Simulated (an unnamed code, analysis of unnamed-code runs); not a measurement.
# Does V_Cd go to the (010) surface of CdP2?, part 2 of 2

Question: does neutral V_Cd prefer the (010) surface of CdP2 or the inside, and by how much? The same defect is put at one site in each of several layers from the top towards the middle of one slab. Model: a cell of 48 host atoms with 1 Cd taken out.

unnamed code; plane-wave PAW DFT, PBE; a slab with vacuum, neutral defects.

So far. Step 2 (The clean slab): On a dense mesh the slab's energy differs by 13 meV an atom, so the sampling is kept; the layers are compared at one sampling, where most of this error should cancel, which was not tested. Step 3 (Does the supercell reconstruct?): Atoms end at most 1.92 Å from the small cell's positions: the larger cell lets the slab distort, and the defects are built on the new structure.

### Step 4. The defect, layer by layer (continued)

Level of this step: plane-wave PAW DFT, PBE, periodic cell with vacuum; relaxation of a neutral defect in a slab; PAW set soft_1 (unnamed code).

The steps of the relaxation:

| step | energy less that of the first step (eV) | largest force component (eV/Å) |
| --- | --- | --- |
| 1 | 0.0000 | 1.1371 |
| 2 | -0.7413 | 0.7047 |
| 3 | -0.8853 | 0.3390 |
| 4 | -0.9763 | 0.0834 |
| 5 | -0.9883 | 0.0523 |
| 6 | -0.9942 | 0.0361 |
| 7 | -0.9970 | 0.0318 |
| 8 | -0.9993 | 0.0447 |
| 9 | -1.0027 | 0.0637 |
| 10 | -1.0155 | 0.2220 |
| 11 | -1.0433 | 0.3346 |
| 12 | -1.0820 | 0.3956 |
| 13 | -1.1057 | 0.3711 |
| 14 | -1.1485 | 0.2578 |
| 15 | -1.1624 | 0.0877 |
| 16 | -1.0727 | 0.3759 |
| 17 | -1.1784 | 0.0614 |
| 18 | -1.1822 | 0.0474 |
| 19 | -1.1491 | 0.1952 |
| 20 | -1.1858 | 0.0205 |

Relaxation steps 16, 19 were tried and not accepted.

The atoms that moved most (Å, from the sites as typed, ahead of the random displacement):

| atom | dx | dy | dz | length |
| --- | --- | --- | --- | --- |
| P42 | -0.502 | -0.650 | -0.417 | 0.922 |
| P47 | 0.192 | -0.356 | 0.211 | 0.456 |
| P17 | 0.219 | -0.163 | -0.324 | 0.424 |
| P40 | 0.276 | -0.211 | 0.078 | 0.356 |
| P24 | 0.246 | -0.207 | -0.080 | 0.331 |
| Cd30 | -0.138 | -0.017 | 0.261 | 0.295 |
| P44 | -0.066 | -0.134 | -0.192 | 0.243 |
| Cd29 | 0.179 | -0.112 | 0.083 | 0.227 |

The atoms nearest to the centre after the run:

| atom | distance (Å) |
| --- | --- |
| P42 | 1.867 |
| P22 | 2.514 |
| P40 | 2.989 |
| Cd30 | 3.150 |
| P45 | 3.379 |
| P44 | 3.585 |
| P43 | 3.651 |
| Cd6 | 3.920 |

All relaxations:

| layer | depth (Å) | moment (μB) | outcome | structures computed | largest displacement from the input (Å) | time |
| --- | --- | --- | --- | --- | --- | --- |
| 1 | 1.07 | 0 | converged | 20 | 0.92 | 11 s |
| 1 | 1.07 | 2 | converged | 7 | 0.37 | 7.3 s |
| 2 | 2.29 | 0 | converged | 9 | 0.34 | 5.8 s |
| 2 | 2.29 | 2 | converged | 6 | 0.29 | 5.8 s |
| 3 | 2.98 | 0 | converged | 11 | 0.70 | 6.6 s |
| 3 | 2.98 | 2 | converged | 19 | 0.79 | 17 s |
| 4 | 4.80 | 0 | converged | 8 | 0.42 | 5.8 s |
| 4 | 4.80 | 2 | converged | 8 | 0.45 | 7.7 s |

The relaxation ends 25 meV an atom lower than the displaced start, with a largest force component of 0.021 eV/Å.

### Step 5. Energies and states

Single points on the relaxed structures give the energies, all at one sampling, and show where the defect's states lie.

layer1_M0.point.pbe/input.yaml reads:

```yaml
crystal:
  lattice:
    - [10.395022, 0.0, 0.0]
    - [0.0, 9.941283, 0.0]
    - [0.0, 0.0, 23.0]
  atoms:
    - { symbol: Cd, position: [0.13068337, 0.35951331, 0.40848419] }
    - { symbol: Cd, position: [0.41615125, 0.65676499, 0.36389829] }
[... 19 atom lines left out ...]
    - { symbol: P, position: [0.47206819, 0.88015102, 0.63904408] }
[... 7 atom lines left out ...]
    - { symbol: Cd, position: [0.86472802, 0.64898884, 0.60380782] }
[... 9 atom lines left out ...]
    - { symbol: P, position: [0.79458406, 0.5330786, 0.69921493] }
[... 1 atom line left out ...]
    - { symbol: P, position: [0.77913324, -0.05187822, 0.66057234] }
[... 1 atom line left out ...]
    - { symbol: P, position: [0.71660145, 0.10270421, 0.60030699] }
    - { symbol: P, position: [0.96709594, 0.89012744, 0.63141512] }
[... 1 atom line left out ...]
    - { symbol: P, position: [0.98703057, 0.4523029, 0.70876291] }
basis:
  ecutwfc: 420
  xc_grid: 2
hamiltonian:
  xc: pbe
  pseudopotentials: { kind: paw, paw: { folder: soft_1 } }
kpoints:
  mp_grid: { grid: [1, 1, 1] }
scf:
  occupations: { method: fermi_dirac, width: 0.01 }
  max_iter: 100
output:
  forces: true
  eigenvalues: true
  eigenstates: { localisation: true }
  populations: true
checkpoint:
  write: "../layer1_M0.point.pbe.run"
  compress: false
  write_wavefunctions: false
  write_every: 100000
```

Started as:

```bash
$ dft run input.yaml --threads 32 --pin off --max-ram 84787MiB --backend cuda --events-out ev --progress --plain --runs-dir out --max-vram 78GiB
```

Numbers of over 12 decimals in the logs are rounded to 6 here.

Log:

```text
[...]
Crystal: 47 atoms, lattice volume = 2376.817 Å³
Basis set: ecut = 420 eV, 46507 PW (Γ), exchange–correlation on 144×144×320 points (8 copies of the dense FFT grid, shifted against one another)
Bands: 277, of which v1, the nominal top of the filled ones, is band 230 counted from 1 (229 counted from 0)
[...]
k-points: 1
[...]
SCF iter   1: F=—  HF=-148008.024434 eV  |F-HF|=—  |Δ(HF+E_count)|=         —  Δρ=2.69e-2  dr2=3.45e1  ethr=3.10e-3  ⟨swp⟩=8.0  Hψ=1304  notcnv=0  defer=25
[...]
SCF iter  12: F=—  HF=-147998.130181 eV  |F-HF|=—  |Δ(HF+E_count)|=   9.87e-7  Δρ=2.62e-6  dr2=4.66e-7  ethr=6.48e-10  ⟨swp⟩=2.0  Hψ=311  notcnv=0  defer=37
SCF iter  13: F=-147998.130182 eV  HF=-147998.130182 eV  |F-HF|=2.63e-8  |Δ(HF+E_count)|=   2.30e-7  Δρ=1.13e-6  dr2=7.87e-8  ethr=2.17e-11  ⟨swp⟩=19.0  Hψ=1860  notcnv=0
SCF 1 converged in 13 iterations: F = -147998.130182 eV  dr2 = 7.87e-8
[...]
SCF converged after 13 iterations
Free energy (F): -147998.130182 eV
[...]
Fermi energy:    0.843579 eV
[...]
--- Forces (eV/Å), atoms counted from 1 ---
[...]
--- Band table (eV) ---
[...]
--- Löwdin populations: 47 sites ---
[...]
spilling = 0.010731 (of n_electrons = 460.000000)
[...]
```

The job ended after 1.7 s (1 × NVIDIA GB200 with 32 threads of Arm Neoverse V2, shared host; peak memory 1.4 GiB).

States next to the filling edge at the first k-point, on the run's own zero (eigenstates.tsv). The participation number counts the atoms that a state is spread over, of 47; bands count from 0.

| spin | band | energy (eV) | occupation | participation | largest share on | share |
| --- | --- | --- | --- | --- | --- | --- |
| both | 224 | 0.191 | 2.00 | 27.9 | P38 | 0.07 |
| both | 225 | 0.318 | 2.00 | 27.4 | P12 | 0.07 |
| both | 226 | 0.373 | 2.00 | 30.0 | P11 | 0.07 |
| both | 227 | 0.482 | 2.00 | 7.6 | P22 | 0.32 |
| both | 228 | 0.510 | 2.00 | 9.9 | P38 | 0.24 |
| both | 229 | 0.644 | 2.00 | 9.8 | P24 | 0.23 |
| both | 230 | 1.043 | 0.00 | 7.7 | P42 | 0.31 |
| both | 231 | 1.475 | 0.00 | 8.5 | P15 | 0.25 |
| both | 232 | 1.683 | 0.00 | 7.8 | P17 | 0.23 |
| both | 233 | 2.135 | 0.00 | 23.6 | Cd26 | 0.07 |
| both | 234 | 2.365 | 0.00 | 33.2 | P18 | 0.06 |

Under PBE, periodic cell with vacuum at the zone centre alone, the highest filled state is spread over 10 of 47 atoms, and the lowest empty one, 0.40 eV above it, is spread over 8 of 47 atoms.

Against the clean slab and Cd (hcp):

| layer | depth (Å) | total moment (μB) | formation energy (eV) | against the deepest layer (eV) |
| --- | --- | --- | --- | --- |
| 1 | 1.07 | 0 | 1.48 | -0.84 |
| 1 | 1.07 | 2 | 1.51 | -0.81 |
| 2 | 2.29 | 0 | 1.70 | -0.63 |
| 2 | 2.29 | 2 | 1.73 | -0.59 |
| 3 | 2.98 | 0 | 1.83 | -0.49 |
| 3 | 2.98 | 2 | 1.93 | -0.40 |
| 4 | 4.80 | 0 | 2.32 | 0.00 |
| 4 | 4.80 | 2 | 2.35 | 0.03 |

### Step 6. Outcome

* highest less deepest of the layers obtained (PBE): -0.84 eV
* layer of the lowest energy (PBE): 1

In words: Under PBE V_Cd is 0.84 eV lower in layer 1 than in layer 4, 4.8 Å down, so it segregates to the surface. At 600 K the Boltzmann factor between the best layer and the deepest is about 10^7 a site, entropy of vibration left out. The two deepest layers differ by 0.49 eV, so it has not levelled off: the slab is too thin, or the sites are unlike. The clean slab's gap at this sampling is 0.90 eV. Limits: neutral states alone; one site a layer, which need not be the same crystallographic site in every layer, at most four layers; one defect on one side of the slab, 9.9 Å from its images and with no dipole correction; the deepest layer of so thin a slab is not yet bulk, and the thickness was not varied; the in-plane lattice is the database's, not relaxed here; no adsorbates, no temperature.

[Logs are printed without paths, hosts, clocks, repeated set-up lines and the standing remarks that a program may print on its own settings, such as how far it seeks lower states.]

[Hosts, paths, dates, database ids (printed as entryN), source tags and the programs' standing remarks are cut or masked in the printed files.]

[Maps of the electrostatic potential energy from the unnamed code leave out the sawtooth potential of an applied field or a dipole correction, so their vacuum need not be flat.]
